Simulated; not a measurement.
# Screening in BaTiO3 (Barioperovskite), part 2 of 2

How strongly does BaTiO3 (Barioperovskite) screen? Routes: perturbation theory, a sum over states and the RPA step of G0W0.

Linear response on LDA, plane waves, PAW. Known limits of the many-body steps: not at the basis limit; no spin-orbit coupling; coarse k mesh.

So far. Step 2 (Response to a homogeneous field): One over ε∞ averages 0.15, under the quarter of exact exchange in PBE0, which by this rule of thumb may open the gap too far. Step 3 (Independent-particle spectrum): The sum gives ε∞ = 6.88, 6.79 and 6.72 without local fields.

**3. Independent-particle spectrum (continued)**

Level of this step: independent-particle optics on LDA, plane waves, PAW.

Independent particles, no local fields, Gaussian width 0.2 eV. The loss function by photon energy; read off at these points:

| photon energy (eV) | xx | yy | zz |
| --- | --- | --- | --- |
| 1.0 | 0 | 0 | 0 |
| 2.0 | 0.00258 | 0.00231 | 0.00131 |
| 3.0 | 0.0437 | 0.0373 | 0.0350 |
| 4.0 | 0.0782 | 0.0734 | 0.0728 |
| 5.0 | 0.204 | 0.200 | 0.199 |
| 6.0 | 0.138 | 0.143 | 0.141 |
| 7.0 | 0.142 | 0.144 | 0.140 |
| 8.0 | 0.152 | 0.149 | 0.151 |
| 9.0 | 0.190 | 0.188 | 0.187 |
| 10.0 | 0.203 | 0.207 | 0.215 |
| 11.0 | 0.290 | 0.290 | 0.285 |
| 12.0 | 0.340 | 0.331 | 0.341 |
| 13.0 | 0.844 | 0.835 | 0.840 |
| 13.2 | 0.947 | 0.912 | 0.915 |
| 13.3 | 0.934 | 0.912 | 0.892 |
| 14.0 | 0.830 | 0.905 | 0.890 |
| 15.0 | 0.218 | 0.210 | 0.213 |
| 16.0 | 0.231 | 0.223 | 0.219 |
| 17.0 | 0.188 | 0.183 | 0.184 |
| 18.0 | 0.191 | 0.191 | 0.197 |
| 19.0 | 0.206 | 0.209 | 0.205 |
| 20.0 | 0.411 | 0.419 | 0.423 |
| 21.0 | 0.445 | 0.450 | 0.442 |
| 22.0 | 0.554 | 0.547 | 0.533 |
| 23.0 | 0.735 | 0.738 | 0.738 |
| 24.0 | 1.17 | 1.20 | 1.16 |
| 25.0 | 1.79 | 1.81 | 1.88 |

Independent particles, no local fields, Gaussian width 0.2 eV. ε₁ against photon energy:

| photon energy (eV) | xx | yy | zz |
| --- | --- | --- | --- |
| 0 | 6.82 | 6.73 | 6.67 |
| 1 | 7.13 | 7.02 | 6.93 |
| 2 | 8.87 | 8.61 | 8.33 |
| 3 | 9.17 | 9.38 | 9.67 |
| 4 | 5.59 | 6.35 | 6.50 |
| 5 | 2.06 | 1.93 | 1.93 |
| 6 | 3.52 | 3.43 | 3.49 |
| 7 | 3.31 | 3.24 | 3.33 |
| 8 | 3.17 | 3.23 | 3.16 |
| 9 | 1.18 | 1.22 | 1.18 |
| 10 | 0.935 | 0.883 | 0.785 |
| 11 | -0.132 | -0.125 | -0.142 |
| 12 | -0.933 | -0.962 | -0.869 |
| 13 | -0.0534 | -0.0586 | -0.0715 |
| 14 | 0.555 | 0.486 | 0.505 |
| 15 | 1.85 | 1.83 | 1.83 |
| 16 | 1.97 | 1.99 | 2.02 |
| 17 | 2.66 | 2.70 | 2.70 |
| 18 | 2.18 | 2.07 | 2.03 |
| 19 | -0.777 | -0.929 | -0.948 |
| 20 | -1.04 | -1.02 | -0.989 |
| 21 | -0.728 | -0.695 | -0.688 |
| 22 | -0.867 | -0.872 | -0.912 |
| 23 | -0.588 | -0.587 | -0.596 |
| 24 | -0.403 | -0.386 | -0.411 |
| 25 | -0.227 | -0.222 | -0.211 |

**4. RPA screening from the G0W0 run**

Now the one-shot GW correction: screening in the RPA, then the self-energy of the levels asked for.

This step: G0W0 on LDA, plane waves, PAW.

input.yaml

```yaml
crystal:
  lattice:
    - [3.9855, 0.0, 0.0]
    - [0.0, 2.8369, 2.84515]
    - [0.0, -2.8369, 2.84515]
  atoms:
    - { symbol: Ba, position: [0.0, 0.0, 0.0] }
    - { symbol: Ti, position: [0.5, 0.5124, 0.5124] }
    - { symbol: O, position: [0.0, 0.4874, 0.4874] }
    - { symbol: O, position: [0.5, 0.50524, 0.99184] }
    - { symbol: O, position: [0.5, 0.99184, 0.50524] }
kpoints:
  mp_grid: { grid: [4, 4, 4] }
hamiltonian:
  xc: lda
scf:
  occupations: { method: fixed }
gw:
  n_empty_bands: 509
  ecut_chi: 230.0
  qp_bands: [v2, c2]
  qp_kpoints: band_edges
  screening: { model: contour_deformation }
```

The run is started by

```
$ dft run input.yaml --threads 3 --pin off --max-ram 92160MiB --backend cuda --events-out ev --progress --plain --runs-dir out --devices 1 --max-vram 13GiB
```

Numbers of over 12 decimals in the logs are rounded to 6 here.

Output:

```text
GPUs: using 1 of 1 available (devices: 1).
[...]
GPU FFT provider: cuFFT
GPU libraries: cuBLAS 13.8.2, cuFFT 12.4.0, cuSOLVER 12.3.4
Crystal: 5 atoms, lattice volume = 64.337 Å³
Basis set: ecut = 420 eV, 1249 PW (Γ)
Bands: 25, of which v1, the nominal top of the filled ones, is band 20 counted from 1 (19 counted from 0)
Symmetry: 4 space group operations
[...]
k-points: 21 of 64 (time reversal used)
[...]
1    22     12.6419   -14.0416    -6.7362   -21.9581  0.7077    13.8600    13.8223  root
[...]
20    19      9.8648   -25.7593     4.4451   -20.8941  0.7067     9.4407     9.4447  root
    20    20      9.8753   -25.7542     4.4373   -20.8989  0.7066     9.4534     9.4573  root
    20    21     14.0510   -14.6758    -8.0145   -23.8535  0.6627    15.2728    15.2142  root
    20    22     14.0927   -14.7025    -8.0927   -23.9588  0.6598    15.3164    15.2562  root
[key lines of the parts left out:]
SCF converged after 8 iterations
Free energy (F): -9904.388729 eV
Fermi energy:    9.875320 eV
```

Run time: 55 s. Hardware: 1 × NVIDIA H100 80GB HBM3 (shared by 6 runs) with 3 threads of AMD EPYC 7R13 (Zen 3), shared host; peak memory 2.1 GiB; 93 s of CPU time.

This step gave:

```yaml
bands_summed: 529
rpa_eps_infinity_on_this_mesh_eigenvalues: 6.481, 6.547, 6.608
plane_waves_in_the_screening_matrix: 485
g0w0_gap_on_the_mesh: 3.471 eV
k_of_the_valence_top: -0.5, -0.5, -0.5
k_of_the_conduction_bottom: 0, 0, 0
starting_gap_on_the_mesh: 1.817 eV
least_direct_g0w0_gap_on_the_computed_points: 3.646 eV
```

The gap on the mesh goes from 1.82 eV to 3.47 eV, a correction of +1.65 eV. Between the two edge states, bare exchange in place of the xc potential would open the gap by 12.79 eV, and correlation takes back 11.14 eV.

Mean over the mesh in bins of 0.25 1/Å. The static inverse dielectric function, diagonal by length of q+G:

| length of q+G (Å⁻¹) | static inverse dielectric function, diagonal |
| --- | --- |
| 0.50 | 0.216 |
| 0.76 | 0.273 |
| 1.25 | 0.397 |
| 1.52 | 0.466 |
| 2.03 | 0.584 |
| 2.26 | 0.632 |
| 2.50 | 0.678 |
| 3.00 | 0.758 |
| 3.25 | 0.789 |
| 3.50 | 0.815 |
| 4.00 | 0.857 |
| 4.26 | 0.875 |
| 4.76 | 0.905 |
| 5.01 | 0.917 |
| 5.25 | 0.928 |
| 5.75 | 0.946 |
| 6.00 | 0.953 |
| 6.25 | 0.960 |
| 6.75 | 0.971 |
| 7.01 | 0.976 |
| 7.51 | 0.983 |
| 7.70 | 0.985 |

**5. The values together**

Times are wall times on 1 × NVIDIA H100 80GB HBM3 (shared by 6 runs) with 3 threads of AMD EPYC 7R13 (Zen 3), shared host, good to a factor of about two.

| method | mesh | ε∞, low | middle | high | mean | time |
| --- | --- | --- | --- | --- | --- | --- |
| perturbation theory (local fields and xc kernel) | 6×6×6 (response on 512 points) | 6.35 | 6.47 | 6.64 | 6.49 | 46 s |
| sum over states (no local fields) | 6×6×6 | 6.72 | 6.79 | 6.88 | 6.80 | 83 s |
| RPA with local fields, on the GW mesh | 4×4×4 | 6.48 | 6.55 | 6.61 | 6.55 | 55 s |

**6. What came out**

| Quantity | Value |
| --- | --- |
| perturbation theory (local fields and xc kernel) | 6.35, 6.47, 6.64 |
| sum over states (no local fields) | 6.72, 6.79, 6.88 |
| RPA with local fields, on the GW mesh | 6.48, 6.55, 6.61 |

Mean Born effective charge: Ba1 2.75, Ti2 6.94, O3 -3.29, O4 -3.20 e. The most distinct maxima of the ε₂ (xx) lie at 4.1, 8.8 and 18.9 eV, the highest at 4.1 eV. The loss function (xx) has a distinct peak at 13.2 eV. The sum without local fields gives 6.80 in the mean against 6.49 by perturbation theory; local fields lower ε∞ and the xc kernel gives part of it back, though the sum also carries the error of its own mesh. The RPA values on the 4×4×4 mesh average 1.01 times those of perturbation theory (means 6.55 and 6.49). Without the xc kernel RPA should lie a little lower; here the means agree. LDA usually puts the gap too low, which tends to raise ε∞. Ions are clamped, so the lattice part of the static constant is not in these numbers.

[Paths, hosts, dates, memory and timing lines, banners, echoed tables and standing remarks are left out of the program output.]

[Logs are printed without paths, hosts, clocks, repeated set-up lines and the standing remarks that a program may print on its own settings, such as how far it seeks lower states.]

[Runs of the session that timed out or met a known fault of the program may be left out.]

[Cells called generated may have been cut or substituted from an entry of the Crystallography Open Database or the Materials Project.]

[Hosts, paths, dates, database ids (printed as entryN), source tags and the programs' standing remarks are cut or masked in the printed files.]
